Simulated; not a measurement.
# Charge state +1 of Sn_Ga in GaN (P6_3mc), part 2 of 2

How does the lattice of GaN (P6_3mc) respond to Sn_Ga at charge +1, and which states lie at the filling edge? The model is a cell of 72 host atoms with 1 Ga taken out and 1 Sn put in.

Plane-wave PAW DFT, r2SCAN; relaxation and single points of a defect supercell at fixed charge in a uniform background.

So far: The structure; Relaxation, r2SCAN.

### 3. Levels and charges at this geometry

Level of this step: plane-wave PAW DFT, r2SCAN; single point of a charged defect supercell on the structure relaxed with r2SCAN; PAW set soft_1.

Defect states can disperse in a cell of this size, so the energy is taken again at a 2×2×2 shifted mesh, on the relaxed structure. This run also reports how far each state near the gap is spread.

The sampling is now a 2×2×2 shifted mesh.

Input file qp1.point/input.yaml:

```yaml
crystal:
  checkpoint: "../qp1.relax.run"
  host: checkpoint
total_charge: 1
basis:
  ecutwfc: 500
  xc_grid: 2
hamiltonian:
  xc: r2scan
  pseudopotentials: { kind: paw, paw: { folder: soft_1 } }
kpoints:
  mp_grid: { grid: [2, 2, 2], shift: [0.5, 0.5, 0.5] }
scf:
  occupations: { method: fermi_dirac, width: 0.01 }
  max_iter: 80
output:
  forces: true
  eigenvalues: true
  charged_corrections:
    epsilon: [5.83, 5.83, 6.02]
    static_epsilon: [10.1, 10.1, 11.19]
    defect_position: [0.444444, 0.555556, 0.499553]
  eigenstates: { localisation: true }
  populations: true
  band_densities: [{ bands: [v1, v1] }, { bands: [c1, c1] }]
  write_density: true
  write_potential: true
  volumetric_format: npy
checkpoint:
  read: "../qp1.relax.run"
  write: "../qp1.point.run"
  compress: false
  write_wavefunctions: false
  write_every: 100000
```

Started as:

```
dft run input.yaml --threads 8 --pin off --max-ram 15073MiB --backend cpu --events-out ev --progress --plain --runs-dir out
```

Numbers of over 12 decimals in the logs are rounded to 6 here.

Log:

```text
[...]
crystal.checkpoint: the structure is that of <dir>, a `relax` run, at its step 4: its result, under r2scan at a charge of 1 e; 72 atoms read, 0 with a starting moment; crystal.structure_sha256 for this input is
[...]
Crystal: 72 atoms, lattice volume = 818.845 Å³
Basis set: ecut = 500 eV, 20899 PW (Γ), exchange–correlation on 144×144×160 points (8 copies of the dense FFT grid, shifted against one another)
Bands: 396, of which v1, the nominal top of the filled ones, is band 324 counted from 1 (323 counted from 0)
Symmetry: 1 space group operations
[...]
k-points: 4 of 8 (time reversal used)
[...]
Stability of the state it starts from, as read at its close in the unpolarized treatment: not read negative (Ritz values of 1 − χ₀K, real part plus size of imaginary part, from 1.1 to 1.3, by its mixing steps under no symmetry)
[...]
SCF iter   7: F=-152607.838546 eV  HF=-152607.838546 eV  |F-HF|=1.58e-8  |Δ(HF+E_count)|=   6.49e-8  Δρ=2.08e-6  dr2=3.04e-8  dr2_τ=1.77e-9  ethr=1.54e-11  ⟨swp⟩=9.0  Hψ=11666  notcnv=0
SCF 1 converged in 7 iterations: F = -152607.838546 eV  dr2 = 3.04e-8
[...]
SCF converged after 7 iterations
Free energy (F): -152607.838546 eV
[...]
Internal energy: -152607.838546 eV  (E = F + TS)
E sigma→0 (E₀):  -152607.838546 eV
Fermi energy:    11.120214 eV
[...]
--- Forces (eV/Å), atoms counted from 1 ---
  atom   1  Ga    -0.01063413     0.00244110     0.00149592
  atom   2  Ga     0.01127373    -0.00995015     0.00345437
  [... 7 atoms left out ...]
  atom  10  Ga     0.01202110    -0.00113396    -0.00565432
  atom  11  N      0.02903438     0.06053325    -0.01960217
  [... 14 atoms left out ...]
  atom  26  Ga     0.00297456     0.00221627    -0.00663131
  [... 7 atoms left out ...]
  atom  34  Sn     0.01367384    -0.00549930    -0.00884392
  atom  35  N      0.02247400    -0.01008931    -0.01227172
  atom  36  N     -0.01368970     0.00885315     0.01414682
  [... 3 atoms left out ...]
  atom  40  N     -0.00935496     0.00768910     0.01600035
  [... 2 atoms left out ...]
  atom  43  N     -0.03637530    -0.05619370    -0.01724552
  [... 14 atoms left out ...]
  atom  58  Ga    -0.00498825    -0.00819780    -0.00167938
  [... 14 atoms left out ...]
  max |Σ_I F_I| component: 7.22e-3 eV/Å
[...]
F Makov-Payne    = n/a  (the rows are of the electrons' constant alone; dft place-levels tells what screens the charge)
[...]
--- Band table (eV) ---
[...]
[... further k-points left out ...]
--- Löwdin populations: 72 sites ---
  site symbol       q [e]
     0     Ga     12.1379
     1     Ga     12.1506
  [... 7 atoms left out ...]
     9     Ga     12.1511
    10      N      5.8530
  [... 14 atoms left out ...]
    25     Ga     12.1508
  [... 7 atoms left out ...]
    33     Sn     12.4390
    34      N      5.8538
    35      N      5.8182
  [... 3 atoms left out ...]
    39      N      5.8524
  [... 2 atoms left out ...]
    42      N      5.8529
  [... 14 atoms left out ...]
    57     Ga     12.1509
  [... 14 atoms left out ...]
  spilling = 0.001762 (of n_electrons = 648.000000)
--- Band densities, each state counted as filled ---
  window                                       electrons  max residual (eV)  cut levels
  bands: [v1, v1]                               2.000000             3.1e-9           0
  bands: [c1, c1]                               2.000000             1.3e-4           0
```

Elapsed: 1.9 min, on 8 threads of Arm Neoverse V1, shared host; peak memory 7.4 GiB; 14 min of CPU time.

The column dr2 measures how far the density is from self-consistency, as an energy; F and HF (Harris–Foulkes) agree once it is small.

Under r2SCAN at a 2×2×2 shifted mesh the largest force component on this structure is 0.06 eV/Å.

From eigenstates.tsv, first k-point; energies on the run's zero. The participation number counts the atoms that a state is spread over, of 72; bands count from 0.

| spin | band | energy (eV) | occupation | participation | largest share on | share |
| --- | --- | --- | --- | --- | --- | --- |
| both | 318 | 8.971 | 2.00 | 38.0 | N47 | 0.05 |
| both | 319 | 9.009 | 2.00 | 41.7 | N39 | 0.05 |
| both | 320 | 9.046 | 2.00 | 46.8 | N15 | 0.03 |
| both | 321 | 9.075 | 2.00 | 40.8 | N31 | 0.04 |
| both | 322 | 9.289 | 2.00 | 46.3 | N20 | 0.03 |
| both | 323 | 9.339 | 2.00 | 44.7 | N55 | 0.04 |
| both | 324 | 13.256 | 0.00 | 31.6 | Sn34 | 0.11 |
| both | 325 | 13.905 | 0.00 | 38.4 | Sn34 | 0.09 |
| both | 326 | 14.290 | 0.00 | 60.1 | N19 | 0.03 |
| both | 327 | 14.392 | 0.00 | 52.0 | Sn34 | 0.05 |
| both | 328 | 14.510 | 0.00 | 64.6 | Sn34 | 0.04 |

Under r2SCAN at the first k-point of a 2×2×2 shifted mesh, the highest filled state is spread over 45 of 72 atoms, and the lowest empty one, 3.92 eV above it, is spread over 32 of 72 atoms.

Löwdin populations of the atoms near the centre, and their excess over far atoms of the same element, which can also hold differences between inequivalent host sites (the log counts sites from 0):

| atom | distance from the centre (Å) | electrons | excess |
| --- | --- | --- | --- |
| Sn34 | 0.01 | 12.439 | - |
| N35 | 2.04 | 5.854 | 0.040 |
| N40 | 2.04 | 5.852 | 0.039 |
| N11 | 2.04 | 5.853 | 0.040 |
| N43 | 2.05 | 5.853 | 0.040 |
| N36 | 3.21 | 5.818 | 0.005 |
| Ga26 | 3.22 | 12.151 | 0.013 |
| Ga2 | 3.22 | 12.151 | 0.013 |

Smooth density of the highest filled band in the ac plane at fractional y = 0.556, through the centre, with atoms of Ga and N and Sn within 0.45 Å of it.

Values in units of 1e-2 Å⁻³, 13 rows by 16 columns, each cell a mean:
```
0.3 0.3 0.2 0.3 0.6 0.4 0.1 0.3 0.2 0.5 0.6 0.2 0.4 0.2 0.5 0.7
0.1 0.0 0.0 0.1 0.2 0.1 0.0 0.0 0.1 0.2 0.2 0.1 0.0 0.0 0.2 0.3
0.0 0.0 0.0 0.0 0.0 0.0 0.0 0.0 0.0 0.0 0.0 0.0 0.0 0.0 0.0 0.0
0.4 1.3 1.4 0.4 0.0 0.2 1.1 1.2 0.7 0.1 0.1 0.8 1.2 1.3 0.2 0.0
0.3 0.8 0.9 0.3 0.0 0.1 0.5 0.4 0.3 0.0 0.1 0.6 0.8 0.8 0.1 0.0
0.0 0.0 0.0 0.0 0.0 0.0 0.0 0.0 0.0 0.0 0.0 0.0 0.0 0.0 0.0 0.0
0.1 0.4 0.3 0.1 0.1 0.0 0.1 0.1 0.0 0.1 0.1 0.1 0.5 0.2 0.1 0.2
0.1 0.0 0.0 0.1 0.2 0.1 0.0 0.0 0.0 0.1 0.2 0.0 0.0 0.0 0.2 0.3
0.0 0.0 0.0 0.0 0.0 0.0 0.0 0.0 0.0 0.0 0.0 0.0 0.0 0.0 0.0 0.0
0.2 0.3 0.3 0.2 0.0 0.1 0.3 0.2 0.3 0.1 0.1 0.3 0.2 0.4 0.1 0.0
0.7 2.2 2.4 0.6 0.0 0.3 1.8 1.9 1.1 0.1 0.2 1.3 2.1 2.2 0.3 0.1
0.1 0.1 0.2 0.1 0.0 0.0 0.1 0.1 0.1 0.0 0.0 0.2 0.1 0.2 0.0 0.0
0.1 0.6 0.5 0.1 0.1 0.1 0.2 0.6 0.1 0.1 0.1 0.1 0.8 0.2 0.1 0.1
```
Columns run along a (9.5 Å), rows up along c (10.4 Å). Atoms in or near the plane, at fractional coordinates: Ga at (0.11, 0.50), N at (0.11, 0.19), Ga at (0.11, 0.00), N at (0.11, 0.69), Sn at (0.44, 0.50), N at (0.45, 0.19), Ga at (0.44, 0.00), N at (0.45, 0.70), Ga at (0.78, 0.50), N at (0.78, 0.19), Ga at (0.78, 0.00), N at (0.78, 0.69).

Smooth density of the lowest empty band in the ac plane at fractional y = 0.556, through the centre, with atoms of Ga and N and Sn within 0.45 Å of it.

Values in units of 1e-2 Å⁻³, 13 rows by 16 columns, each cell a mean:
```
 0.1  0.1  0.1  0.1  0.1  0.0  0.1  0.0  0.1  0.1  0.0  0.1  0.0  0.1  0.0  0.1
 0.1  0.1  0.1  0.1  0.1  0.1  0.3  0.4  0.2  0.1  0.1  0.1  0.1  0.1  0.1  0.0
 0.2  0.1  0.1  0.2  0.4  0.5  0.6  0.6  0.5  0.5  0.3  0.1  0.1  0.1  0.2  0.3
 0.2  1.0  1.4  0.2  0.3  0.2  1.5  3.1  0.6  0.3  0.2  0.5  1.5  0.5  0.2  0.3
 0.1  1.1  1.6  0.1  0.3  0.2  3.8  9.8  1.0  0.2  0.2  0.5  1.8  0.5  0.1  0.1
 0.2  0.1  0.2  0.4  0.7  1.6  1.3  0.5  1.8  1.1  0.5  0.3  0.1  0.2  0.1  0.1
 0.1 -0.3  0.0  0.2  0.2  0.9  0.8 -0.2  1.3  0.5  0.1  0.3 -0.4  0.1  0.1  0.1
 0.1  0.3  0.3  0.1  0.2  0.2  1.6  2.4  0.8  0.2  0.1  0.2  0.4  0.2  0.0  0.1
 0.1  0.1  0.2  0.2  0.2  0.2  0.5  0.6  0.4  0.2  0.2  0.2  0.1  0.1  0.1  0.1
 0.1  0.4  0.5  0.1  0.3  0.1  0.4  0.9  0.2  0.2  0.2  0.2  0.6  0.2  0.1  0.2
 0.1  1.4  1.9  0.2  0.1  0.1  1.1  2.2  0.4  0.1  0.0  0.6  2.2  0.7  0.1  0.1
 0.1  0.2  0.2  0.1  0.1  0.1  0.2  0.3  0.2  0.1  0.1  0.1  0.3  0.2  0.1  0.1
 0.2  0.0  0.0  0.2  0.1  0.2  0.2 -0.2  0.3  0.1  0.1  0.2 -0.1  0.1  0.1  0.1
```
Columns run along a (9.5 Å), rows up along c (10.4 Å). Atoms in or near the plane, at fractional coordinates: Ga at (0.11, 0.50), N at (0.11, 0.19), Ga at (0.11, 0.00), N at (0.11, 0.69), Sn at (0.44, 0.50), N at (0.45, 0.19), Ga at (0.44, 0.00), N at (0.45, 0.70), Ga at (0.78, 0.50), N at (0.78, 0.19), Ga at (0.78, 0.00), N at (0.78, 0.69).

Valence density in the ac plane at fractional y = 0.556, through the centre, with atoms of Ga and N and Sn within 0.45 Å of it. It is the smooth field of the valence electrons, not physical close to the nuclei.

Ten steps, logarithmic in the rise over the least value, from '0' (0 e/Å³) to '9' (32 e/Å³), each cell a mean:
```
137852111137852111137852111
112221111112211111112321111
000000010000000011000000011
000000000000000000000000000
000000000000000000000000000
112221111122321111112221111
134442111134542111134442111
134542100134542100135542100
123431000023331000123431000
012210000012221000012221000
024531000135542000024531000
149962100257763100138972100
147852111246753111136862111
112211111123431111112221111
000000010000000010000000011
000000000000000000000000000
000000000000000000000000000
112221111112221111112221111
134442111134542111134442111
135542100134542100134542100
123431000123431000123431000
012211000012210000012221000
024531000024531000024531000
148962100148962100148972100
```
Columns run along a (9.5 Å), rows up along c (10.4 Å). Atoms in or near the plane, at fractional coordinates: Ga at (0.11, 0.50), N at (0.11, 0.19), Ga at (0.11, 0.00), N at (0.11, 0.69), Sn at (0.44, 0.50), N at (0.45, 0.19), Ga at (0.44, 0.00), N at (0.45, 0.70), Ga at (0.78, 0.50), N at (0.78, 0.19), Ga at (0.78, 0.00), N at (0.78, 0.69).

From the caveats of place-levels on the r2SCAN run of this state at a 2×2×2 shifted mesh, each cut to its opening words:

- charge +1: it parts from the run at its places by a charge that spreads by about 2.2 Å along one vector (1.4 Å or more is wide), by its potential at epsilon [5.83, 5.83, [...]

### 4. Results

| Property | Result |
| --- | --- |
| charge | +1 |
| total moment | none, the run has no spin polarisation |
| energy gained in the first finished relaxation of this state as set up | 2.56 eV, from the randomly displaced start |
| largest displacement from the ideal sites | 0.10 Å |
| neighbours of Sn34 | N 2.04, N 2.04, N 2.04, N 2.05, N 3.20, Ga 3.22, Ga 3.22, Ga 3.23, Ga 3.23, Ga 3.23, Ga 3.23, Ga 3.23, Ga 3.23, Ga 3.23 Å |
| move of Sn34 off its site | 0.01 Å |
| highest filled state at the first k-point | spread over 45 of 72 atoms |
| lowest empty state at the first k-point | 3.92 eV above it, spread over 32 of 72 atoms |

At charge +1 the cell relaxes by 2.56 eV from its start (a figure that depends in part on that start) in its first finished relaxation; after the last one (r2SCAN) atoms stand up to 0.10 Å from the ideal sites; at the first k-point the highest filled state is spread over 45 of 72 atoms and the lowest empty one lies 3.92 eV above it. place-levels (r2SCAN) holds charge +1 at 0 μB, and puts (+1/0) at 2.61 eV (with band filling) above the valence top, with a gap of 2.35 eV. The energy fell by 2.564 eV from the randomly displaced start; against the sites as typed, N43 ends farthest off, by 0.10 Å, once the mean shift is taken out. Against a neutral run at the same places, place-levels reads the difference in charge as wide (2.21 Å where it is widest against the cell, wide from 1.43 Å); the carrier so read can be that of either run. What this leaves open: r2SCAN makes the gap too small and tends to spread out bound carriers; spin–orbit coupling, which can matter with heavy atoms, is left out.

[Logs are printed without paths, hosts, clocks, repeated set-up lines and the standing remarks that a program may print on its own settings, such as how far it seeks lower states.]

[Hosts, paths, dates, database ids (printed as entryN), source tags and the programs' standing remarks are cut or masked in the printed files.]

[A defect's name tells the site on which it was built; relaxed atoms can leave that site.]

[For some hosts the program warned that the k-mesh of the response run may be too coarse for force constants and the static dielectric constant; such warnings are not shown here.]
